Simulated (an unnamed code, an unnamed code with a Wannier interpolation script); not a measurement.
# G0W0 band structure of Zr3N4 (I-43d)

G0W0 gives levels on a mesh alone; what do the bands of Zr3N4 (I-43d) look like between the points?

Main program and level: unnamed code; LDA, Wannier functions and G0W0, plane waves, PAW.

## (1) Set-up

The structure is cubic, space group I-43d (No. 220). Conventional cell: a = 6.740 Å, b = 6.740 Å, c = 6.740 Å, α = 90.00°, β = 90.00°, γ = 90.00°. Nearest to Zr lie 8 N at 2.19 to 2.49 Å. Nearest to N lie 6 Zr at 2.19 to 2.49 Å. Farther neighbours and most contacts between anions are not listed.

Structure file:

```cif
data_structure
_symmetry_space_group_name_H-M 'P 1'
_symmetry_Int_Tables_number 1
_cell_length_a 5.8370
_cell_length_b 5.8370
_cell_length_c 5.8370
_cell_angle_alpha 109.471
_cell_angle_beta 109.471
_cell_angle_gamma 109.471
_cell_volume 153.09
loop_
_atom_site_label
_atom_site_type_symbol
_atom_site_fract_x
_atom_site_fract_y
_atom_site_fract_z
_atom_site_occupancy
Zr1 Zr 0.25000 0.62500 0.37500 1
Zr2 Zr 0.37500 0.25000 0.62500 1
Zr3 Zr 0.75000 0.87500 0.12500 1
Zr4 Zr 0.12500 0.75000 0.87500 1
Zr5 Zr 0.62500 0.37500 0.25000 1
Zr6 Zr 0.87500 0.12500 0.75000 1
N7 N 0.12600 0.12600 0.12600 1
N8 N 0.87400 0.50000 0.00000 1
N9 N 0.50000 0.00000 0.37400 1
N10 N 0.00000 0.87400 0.50000 1
N11 N 0.37400 0.50000 0.00000 1
N12 N 0.62600 0.62600 0.62600 1
N13 N 0.00000 0.37400 0.50000 1
N14 N 0.50000 0.00000 0.87400 1
```

The cell and positions come from the Crystallography Open Database and are kept as given unless a step says otherwise. The default PAW set here is soft_2. Its files were made with PBE.

## (2) LDA bands

The cheap functional maps the bands first; the places of the edges decide which points the dearer methods must see.

This step: DFT, LDA, plane waves, PAW.

input.yaml reads:

```yaml
crystal:
  lattice:
    - [-3.37, 3.37, 3.37]
    - [3.37, -3.37, 3.37]
    - [3.37, 3.37, -3.37]
  atoms:
    - { symbol: Zr, position: [0.25, 0.625, 0.375] }
    - { symbol: Zr, position: [0.375, 0.25, 0.625] }
    - { symbol: Zr, position: [0.75, 0.875, 0.125] }
    - { symbol: Zr, position: [0.125, 0.75, 0.875] }
    - { symbol: Zr, position: [0.625, 0.375, 0.25] }
    - { symbol: Zr, position: [0.875, 0.125, 0.75] }
    - { symbol: "N", position: [0.126, 0.126, 0.126] }
    - { symbol: "N", position: [0.874, 0.5, 0.0] }
    - { symbol: "N", position: [0.5, 0.0, 0.374] }
    - { symbol: "N", position: [0.0, 0.874, 0.5] }
    - { symbol: "N", position: [0.374, 0.5, 0.0] }
    - { symbol: "N", position: [0.626, 0.626, 0.626] }
    - { symbol: "N", position: [0.0, 0.374, 0.5] }
    - { symbol: "N", position: [0.5, 0.0, 0.874] }
kpoints:
  mp_grid: { grid: [4, 4, 4] }
  band_path:
    path:
      - [[0.0, 0.0, 0.0], [0.5, -0.5, 0.5], [0.0, 0.0, 0.5], [0.0, 0.0, 0.0], [0.25, 0.25, 0.25], [0.5, -0.5, 0.5]]
      - [[0.25, 0.25, 0.25], [0.0, 0.0, 0.5]]
    npoints: 10
hamiltonian:
  xc: lda
scf:
  occupations: { method: fermi_dirac, width: 0.02 }
  n_extra_bands: 81
output:
  eigenvalues: true
  fatbands: true
  write_density: true
  write_potential: true
  elf: true
  volumetric_format: npy
```

Started as:

```bash
> dft run input.yaml --threads 3 --pin off --max-ram 92160MiB --backend cuda --events-out ev --progress --plain --runs-dir out --devices 1 --max-vram 13GiB  # rebuilt from the run's record
```

Numbers of over 12 decimals in the logs are rounded to 6 here.

The program printed:

```text
scf.n_extra_bands = 81 over 56 filled bands (N_el = 112.0): the run solves 137 bands
GPUs: using 1 of 1 available (devices: 1).
Engine: dft, x86_64-unknown-linux-gnu
Pseudopotentials: kind: paw
Pseudopotential: Zr, paw, valence charge 12, recommended cutoff 420 eV (normal), Zr.paw
Pseudopotential: N, paw, valence charge 5, recommended cutoff 420 eV (normal), N.paw
Functional definition: SPW92
  exchange = slater_x
  correlation = pw_c
device memory: the entry about to start is reckoned to put 6.0 GiB on a device that reports 58.5 GiB free (of which the cap on the GPU budget leaves the run 13.0 GiB)
GPU FFT provider: cuFFT
GPU libraries: cuBLAS 13.8.2, cuFFT 12.4.0, cuSOLVER 12.3.4
Crystal: 14 atoms, lattice volume = 153.091 Å³
Basis set: ecut = 420 eV, 3043 PW (Γ)
Bands: 137, of which v1, the nominal top of the filled ones, is band 56 counted from 1 (55 counted from 0)
Symmetry: 24 space group operations
Space group: I-43d (ITA 220), of the structure as read, at distance tolerance 5.3e-5 Å
k-points: 8 of 64 (time reversal used)
Non-local potential: Zr, projectors of the file, l = 0: 3, l = 1: 2, l = 2: 2, l = 3: 2
Non-local potential: N, projectors of the file, l = 0: 2, l = 1: 2, l = 2: 1
PAW form: soft (Blöchl's): semilocal exchange-correlation on the pseudo side does not see the compensation charge
PAW frozen core: Zr, regenerated for the run's functional, and the local potential with it (the file was generated under x = pbe(κ = 0.804, μ = 0.219515), c = pbe(β = 0.066725))
PAW frozen core: N, regenerated for the run's functional, and the local potential with it (the file was generated under x = pbe(κ = 0.804, μ = 0.219515), c = pbe(β = 0.066725))
PAW one-centre angular grid: Zr, 590 points (default); XC on 64 Gauss nodes
PAW one-centre angular grid: N, 110 points (default); XC on 64 Gauss nodes
Initial density: superposition of atomic densities (neutral atoms: chi_scale 0, normalization atom), corrected by the library's trained network
Initial wavefunctions: pseudopotential atomic-orbital guess
GPU buffer pool allocated for 64000 grid points (all kernels)
GPU transforms: local potential and band sums: pruned to the plane-wave sphere, on 40×40×40
Functional: x = slater, c = lda
SCF iter   1: F=—  HF=-27479.996871 eV  |F-HF|=—  |Δ(HF+E_count)|=         —  Δρ=1.26e-2  dr2=2.38e-1  ethr=1.77e-3  ⟨swp⟩=5.6  Hψ=4648  notcnv=0  defer=205
preconditioner: auto → Resta (q_TF=auto, 2.590 Å⁻¹)  ε∞=2.2  [insulator: Δε(μ)=0.491 eV  Ē_g=27.074 eV  σ=0.020 eV  W_gap=1.00  n_scr=42 (ndim 8)  ℏωp=30.0 eV  f_vac=0.000  D(μ)=0.00/eV (n_scr^D=0)  ε∞_Penn≈2.2]
SCF iter   2: F=—  HF=-27479.957628 eV  |F-HF|=—  |Δ(HF+E_count)|=   3.92e-2  Δρ=6.41e-3  dr2=6.49e-2  ethr=2.13e-4  ⟨swp⟩=1.0  Hψ=1264  notcnv=0  defer=425
SCF iter   3: F=—  HF=-27479.944911 eV  |F-HF|=—  |Δ(HF+E_count)|=   1.27e-2  Δρ=6.08e-4  dr2=4.71e-4  ethr=5.80e-5  ⟨swp⟩=2.0  Hψ=789  notcnv=0  defer=580
SCF iter   4: F=—  HF=-27479.944834 eV  |F-HF|=—  |Δ(HF+E_count)|=   7.79e-5  Δρ=1.01e-4  dr2=1.41e-5  ethr=4.21e-7  ⟨swp⟩=2.0  Hψ=687  notcnv=0  defer=592
SCF iter   5: F=—  HF=-27479.944563 eV  |F-HF|=—  |Δ(HF+E_count)|=   2.70e-4  Δρ=1.40e-5  dr2=1.95e-7  ethr=1.26e-8  ⟨swp⟩=2.0  Hψ=702  notcnv=0  defer=592
SCF iter   6: F=-27479.944563 eV  HF=-27479.944563 eV  |F-HF|=5.53e-10  |Δ(HF+E_count)|=   3.49e-8  Δρ=1.14e-6  dr2=1.44e-9  ethr=8.93e-11  ⟨swp⟩=9.6  Hψ=5705  notcnv=0
SCF 1 converged in 6 iterations: F = -27479.944563 eV  dr2 = 1.44e-9
[...]
device memory: the entry about to start is reckoned to put 4.6 GiB on a device that reports 58.4 GiB free (of which the cap on the GPU budget leaves the run 13.0 GiB)
NSCF: frozen V_eff on 62 k-points
SCF converged after 6 iterations
Free energy (F): -27479.944563 eV
Harris-Foulkes:  -27479.944563 eV  (|F-HF|=5.53e-10)
Internal energy: -27479.944563 eV  (E = F + TS)
E sigma→0 (E₀):  -27479.944563 eV
Fermi energy:    16.231915 eV
--- Per-component energies (eV) ---
  E_band       = -112.929224
  E_kinetic    = 3065.262711
  E_local      = -3884.825058  (includes V_loc(G=0)·N_el)
  E_nonlocal   = 860.658949
  E_hartree    = 1135.131894
  E_xc         = -1454.695189
  E_vxc        = -1772.554556  (∫ρ·V_xc dr)
  E_paw        = -18031.877206  (= ΣΔE_a)
  E_vpaw       = -651.735936  (= ΣTr[D̂ρ^β])
  E_aug_tail   = 0.000886  (compensation charges beyond the density's cutoff)
  E_ewald      = -9172.464309
  E_core_change = 2.862758  (= ΣΔE_core)
  E_smearing   = -0.000000  (= −TS)
  E_closure    = 0.000000  (closes the sum)
  Σ components = -27479.944563   (vs F -27479.944563, Δ=0.00e0)
--- Band table (eV; the first three rows and the last of 8) ---
  k-point 0: bands = [... 52 lower, 14.6679, 15.9174, 15.9174, 15.9174, 16.5384, 16.5384, 17.3585, 17.3585, ... 77 higher]
  k-point 1: bands = [... 52 lower, 14.6263, 15.0255, 15.3903, 15.6135, 17.2701, 17.3800, 17.8989, 17.9108, ... 77 higher]
  k-point 2: bands = [... 52 lower, 14.3778, 14.3778, 15.0031, 15.0031, 18.1387, 18.1387, 18.2114, 18.2114, ... 77 higher]
  k-point 7: bands = [... 52 lower, 15.3554, 15.3554, 15.3554, 15.3554, 19.2854, 19.2854, 19.2854, 19.2854, ... 77 higher]
```

Wall time 8 s (1 × NVIDIA H100 80GB HBM3 (shared by 6 runs) with 3 threads of AMD EPYC 7R13 (Zen 3), shared host); peak memory 1 GiB; 13 s of CPU time.

Numbers from this step:

| Item | Value |
| --- | --- |
| filled bands | 56 |
| gap | 0.6210 eV |
| valence top at | Γ |
| conduction bottom at | Γ |
| least direct gap | 0.6210 eV |

The gap is direct, at Γ.

Electronic bands along the path, in eV, zero at the top of the highest nominally filled band:

```csv
point,band 53,band 54,band 55,band 56,band 57,band 58,band 59,band 60
Γ,-1.25,0.00,0.00,0.00,0.62,0.62,1.44,1.44
halfway,-1.19,-1.19,-0.50,-0.50,1.77,2.25,2.26,2.26
H,-0.56,-0.56,-0.56,-0.56,3.37,3.37,3.37,3.37
halfway,-1.05,-1.05,-0.78,-0.78,2.47,2.47,2.78,2.78
N,-1.54,-1.54,-0.91,-0.91,2.22,2.22,2.29,2.29
halfway,-1.29,-0.89,-0.53,-0.30,1.35,1.46,1.98,1.99
Γ,-1.25,0.00,0.00,0.00,0.62,0.62,1.44,1.44
halfway,-1.54,-1.22,-0.53,-0.53,1.62,1.62,2.14,2.14
P,-1.72,-1.72,-1.36,-1.36,2.29,2.29,2.83,2.83
halfway,-1.35,-1.35,-0.88,-0.88,2.36,2.46,2.46,2.64
H,-0.56,-0.56,-0.56,-0.56,3.37,3.37,3.37,3.37
jump to P,-1.72,-1.72,-1.36,-1.36,2.29,2.29,2.83,2.83
halfway,-1.57,-1.57,-1.05,-1.05,2.17,2.17,2.42,2.42
N,-1.54,-1.54,-0.91,-0.91,2.22,2.22,2.29,2.29
```

ELF in the ac plane of the conventional cell at fractional y = 0.063, with atoms of N within 0.2 Å of it. It is the smooth field of the valence electrons, not physical close to the nuclei.

Values, 10 rows by 16 columns, each cell a mean:
```
0.61 0.58 0.42 0.18 0.32 0.74 0.54 0.37 0.76 0.47 0.39 0.70 0.74 0.57 0.20 0.40
0.31 0.57 0.63 0.44 0.21 0.55 0.72 0.72 0.69 0.42 0.12 0.16 0.21 0.19 0.16 0.12
0.57 0.76 0.73 0.69 0.22 0.13 0.20 0.18 0.14 0.10 0.17 0.39 0.53 0.57 0.45 0.21
0.21 0.42 0.47 0.30 0.15 0.35 0.46 0.38 0.26 0.15 0.18 0.41 0.60 0.64 0.48 0.20
0.39 0.43 0.30 0.13 0.16 0.48 0.66 0.62 0.43 0.22 0.10 0.13 0.17 0.20 0.19 0.25
0.53 0.64 0.60 0.28 0.09 0.16 0.29 0.31 0.23 0.22 0.29 0.30 0.22 0.13 0.16 0.34
0.26 0.34 0.33 0.16 0.30 0.58 0.63 0.43 0.16 0.39 0.65 0.67 0.56 0.31 0.13 0.17
0.29 0.31 0.24 0.14 0.53 0.74 0.74 0.72 0.25 0.27 0.47 0.45 0.35 0.20 0.13 0.20
0.73 0.69 0.75 0.40 0.21 0.43 0.49 0.35 0.17 0.12 0.16 0.29 0.31 0.19 0.29 0.70
0.58 0.44 0.75 0.49 0.18 0.45 0.66 0.71 0.65 0.28 0.47 0.75 0.74 0.63 0.33 0.70
```
Columns run along a (6.7 Å), rows up along c (6.7 Å), edges of the conventional cell, whose origin can differ from the input's. Atoms in or near the plane, at fractional coordinates: N at (0.06, 0.06), N at (0.44, 0.94).

Valence density in the ac plane of the conventional cell at fractional y = 0.063, with atoms of N within 0.2 Å of it. It is the smooth field of the valence electrons, not physical close to the nuclei.

Ten even steps from '_' (0.1 e/Å³) to '@' (3.9 e/Å³), each cell a mean:
```
::--::______::**@@##::..::##@@##::__..
__....______::**%%##::__..--==--..____
__::--::____..--==--..________________
..++%%**::______..____________________
::##@@%%--____________________________
..++%%**::____________________....____
__::--::______________________....____
______________......__________________
______________......__________________
....__________________________________
......________________________________
....________....______________________
__________..==++--..____....__________
__________--%%@@##::____....__________
__________--%%@@##::__________________
..::..____..==++--..__________________
++##==..____......________..::..____::
##@@##::______......____..++##++....--
**##++..____..--++--....--%%@@%%--..::
```
Columns run along a (6.7 Å), rows up along c (6.7 Å), edges of the conventional cell, whose origin can differ from the input's. Atoms in or near the plane, at fractional coordinates: N at (0.06, 0.06), N at (0.44, 0.94).

## (3) Wannier functions (N:2p Zr:4d) on 8×8×8

Localised functions give a small Hamiltonian that interpolates between mesh points at no cost.

This step: maximally localised Wannier functions, LDA, plane waves, PAW.

input.yaml, the sections that differ from step 2:

```yaml
kpoints:
  mp_grid: { grid: [4, 4, 4] }
scf:
  occupations: { method: fixed }
  n_extra_bands: 81
output:
  wannier:
    kmesh: [8, 8, 8]
    projections: [{ species: "N", l: p, shell: 2 }, { species: Zr, l: d, shell: 4 }]
    minimise: true
    write_hr: true
    seedname: w
    conv_tol: 1.0e-07
    max_iter: 4000
    disentanglement:
      window: [9.59, 25.6]
      frozen_window: [9.59, 19.54]
      conv_tol: 1.0e-08
# crystal, hamiltonian: as in step 2
```

The program printed:

```text
[...]
GPUs: using 1 of 1 available (devices: 1).
[...]
GPU FFT provider: cuFFT
GPU libraries: cuBLAS 13.8.2, cuFFT 12.4.0, cuSOLVER 12.3.4
Crystal: 14 atoms, lattice volume = 153.091 Å³
Basis set: ecut = 420 eV, 3043 PW (Γ)
Bands: 137, of which v1, the nominal top of the filled ones, is band 56 counted from 1 (55 counted from 0)
Symmetry: 24 space group operations
[...]
k-points: 8 of 64 (time reversal used)
[...]
GPU buffer pool allocated for 64000 grid points (all kernels)
[...]
SCF iter   1: F=—  HF=-27479.996832 eV  |F-HF|=—  |Δ(HF+E_count)|=         —  Δρ=1.26e-2  dr2=2.36e-1  ethr=1.77e-3  ⟨swp⟩=4.0  Hψ=3584  notcnv=0  defer=597
[...]
SCF iter   6: F=-27479.944563 eV  HF=-27479.944563 eV  |F-HF|=2.04e-9  |Δ(HF+E_count)|=   1.48e-7  Δρ=4.31e-6  dr2=1.25e-8  ethr=8.93e-11  ⟨swp⟩=11.1  Hψ=6765  notcnv=0
SCF 1 converged in 6 iterations: F = -27479.944563 eV  dr2 = 1.25e-8
[...]
NSCF: frozen V_eff on 8 k-points
the band table was solved once the SCF had ended and its energy, with any forces and stress, was formed, with the checks that follow a solve (3620 applications of the Hamiltonian). They found nothing against the state; the energy, forces and stress were not computed again (output.eigenvalues in the input reference)
[...]
the Wannier pass solved 32 of the 512 points of its mesh, and has the states at the others by symmetry: states obtained by the crystal's operations at points that were solved too leave a residual of 3.71e-13 eV (read by the count's bands and the next), within 3.70e-6 eV
SCF converged after 6 iterations
Free energy (F): -27479.944563 eV
[...]
Internal energy: -27479.944563 eV  (E = F + TS)
E sigma→0 (E₀):  -27479.944563 eV
Fermi energy:    15.917338 eV
[...]
--- Band table (eV; the first three rows and the last of 8) ---
  k-point 0: bands = [... 52 lower, 14.6679, 15.9173, 15.9173, 15.9173, 16.5384, 16.5384, 17.3585, 17.3585, ... 77 higher]
  k-point 1: bands = [... 52 lower, 14.6263, 15.0255, 15.3902, 15.6135, 17.2701, 17.3800, 17.8989, 17.9107, ... 77 higher]
  k-point 2: bands = [... 52 lower, 14.3778, 14.3778, 15.0030, 15.0030, 18.1387, 18.1387, 18.2114, 18.2114, ... 77 higher]
  k-point 7: bands = [... 52 lower, 15.3554, 15.3554, 15.3554, 15.3554, 19.2854, 19.2854, 19.2854, 19.2854, ... 77 higher]
Wannier search: line search 1 of at most 4000: gauge-dependent spread (as the search counts it) 3.4296090 Å², largest recent change 3.0e0 Å² and fall left 1.3e-3 Å² against conv_tol 1.0e-7 Å², 0 stops escaped
```

Run time: 82 s. Hardware: 1 × NVIDIA H100 80GB HBM3 (shared by 6 runs) with 3 threads; peak memory 3.3 GiB; 97 s of CPU time.

w.win, one line in 2:

```text
! dft wannier90 interface
! states of the run's bands (counted from 1): 1-87
num_wann  = 54
conv_tol = 1e-7
dis_win_min = 9.59
dis_froz_min = 9.59
dis_num_iter = 10000
guiding_centres = true

Ang
                     3.37                    -3.37                     3.37
end unit_cell_cart
begin atoms_frac
Zr                     0.375                     0.25                    0.625
Zr                     0.125                     0.75                    0.875
Zr                     0.875                    0.125                     0.75
N                      0.874                      0.5                      0.0
N                        0.0                    0.874                      0.5
N                      0.626                    0.626                    0.626
N                        0.5                      0.0                    0.874
```

This step gave:

- gauge-invariant spread: 75.30 Å²
- diagonal spread: 0.01007 Å²
- off-diagonal spread: 3.244 Å²
- total spread: 78.55 Å²
- least projectability: 0.2856
- localisation steps: 50
- disentanglement steps: 93
- r.m.s. interpolation error: 6.15e-5 eV
- r.m.s. error near the gap: 6.54e-5 eV

Near the gap the model misses directly solved bands by 0.1 meV r.m.s. and by 0 meV at most in the window tested. This tests the starting bands, not the corrections carried with them.

Wannier functions, by row, the first 40 of 54 rows:

```csv
function,x (Å),y (Å),z (Å),spread (Å²),nearest atom,distance (Å)
1,0.403,0.428,0.419,1.139,N7,0.023
2,0.429,0.405,0.416,1.139,N7,0.022
3,0.438,0.437,0.435,1.164,N7,0.021
4,-1.257,1.282,4.636,1.139,N8,0.023
5,-1.248,1.247,4.62,1.164,N8,0.021
6,-1.28,1.256,4.639,1.139,N8,0.022
7,-0.403,2.942,0.419,1.139,N9,0.023
8,-0.429,2.965,0.416,1.139,N9,0.022
9,-0.438,2.933,0.435,1.164,N9,0.021
10,4.627,-1.282,1.266,1.139,N10,0.023
11,4.618,-1.247,1.25,1.164,N10,0.021
12,4.65,-1.256,1.269,1.139,N10,0.022
13,0.403,-0.428,2.951,1.139,N11,0.023
14,0.429,-0.405,2.954,1.139,N11,0.022
15,0.438,-0.437,2.935,1.164,N11,0.021
16,2.113,2.088,2.104,1.139,N12,0.023
17,2.122,2.123,2.12,1.164,N12,0.021
18,2.09,2.114,2.101,1.139,N12,0.022
19,2.967,0.428,-0.419,1.139,N13,0.023
20,2.941,0.405,-0.416,1.139,N13,0.022
21,2.932,0.437,-0.435,1.164,N13,0.021
22,1.257,4.652,-1.266,1.139,N14,0.023
23,1.248,4.617,-1.25,1.164,N14,0.021
24,1.28,4.626,-1.269,1.139,N14,0.022
25,2.555,-0.022,1.757,1.719,Zr1,0.081
26,2.555,0.022,1.613,1.719,Zr1,0.081
27,2.527,0,1.685,1.627,Zr1,0
28,2.5,0.072,1.707,1.719,Zr1,0.081
29,2.5,-0.072,1.663,1.719,Zr1,0.081
30,1.707,2.5,0.072,1.719,Zr2,0.081
31,1.663,2.5,-0.072,1.719,Zr2,0.081
32,1.685,2.528,0,1.627,Zr2,0
33,1.613,2.555,0.022,1.719,Zr2,0.081
34,1.757,2.555,-0.022,1.719,Zr2,0.081
35,0.815,0.022,5.127,1.719,Zr3,0.081
36,0.815,-0.022,4.983,1.719,Zr3,0.081
37,0.843,0,5.055,1.627,Zr3,0
38,0.87,-0.072,5.077,1.719,Zr3,0.081
39,0.87,0.072,5.033,1.719,Zr3,0.081
40,5.127,0.815,0.022,1.719,Zr4,0.081
```

Frozen up to 3.62 eV; above it the model need not follow the bands. The electronic bands at the labelled points (eV, zero at the valence-band top):

(Unchanged from step 2.)

The same for Kohn-Sham, solved directly:

```csv
point,band 53,band 54,band 55,band 56,band 57,band 58,band 59,band 60
Γ,-1.25,0.00,0.00,0.00,0.62,0.62,1.44,1.44
H,-0.56,-0.56,-0.56,-0.56,3.37,3.37,3.37,3.37
N,-1.54,-1.54,-0.91,-0.91,2.22,2.22,2.29,2.29
Γ,-1.25,0.00,0.00,0.00,0.62,0.62,1.44,1.44
P,-1.72,-1.72,-1.36,-1.36,2.29,2.29,2.83,2.83
H,-0.56,-0.56,-0.56,-0.56,3.37,3.37,3.37,3.37
P,-1.72,-1.72,-1.36,-1.36,2.29,2.29,2.83,2.83
N,-1.54,-1.54,-0.91,-0.91,2.22,2.22,2.29,2.29
```

(Continued in part 2 of 2.)

[Paths, hosts, dates, memory and timing lines, banners, echoed tables and standing remarks are left out of the program output.]

[Logs are printed without paths, hosts, clocks, repeated set-up lines and the standing remarks that a program may print on its own settings, such as how far it seeks lower states.]

[Runs of the session that timed out or met a known fault of the program may be left out.]

[Hosts, paths, dates, database ids (printed as entryN), source tags and the programs' standing remarks are cut or masked in the printed files.]
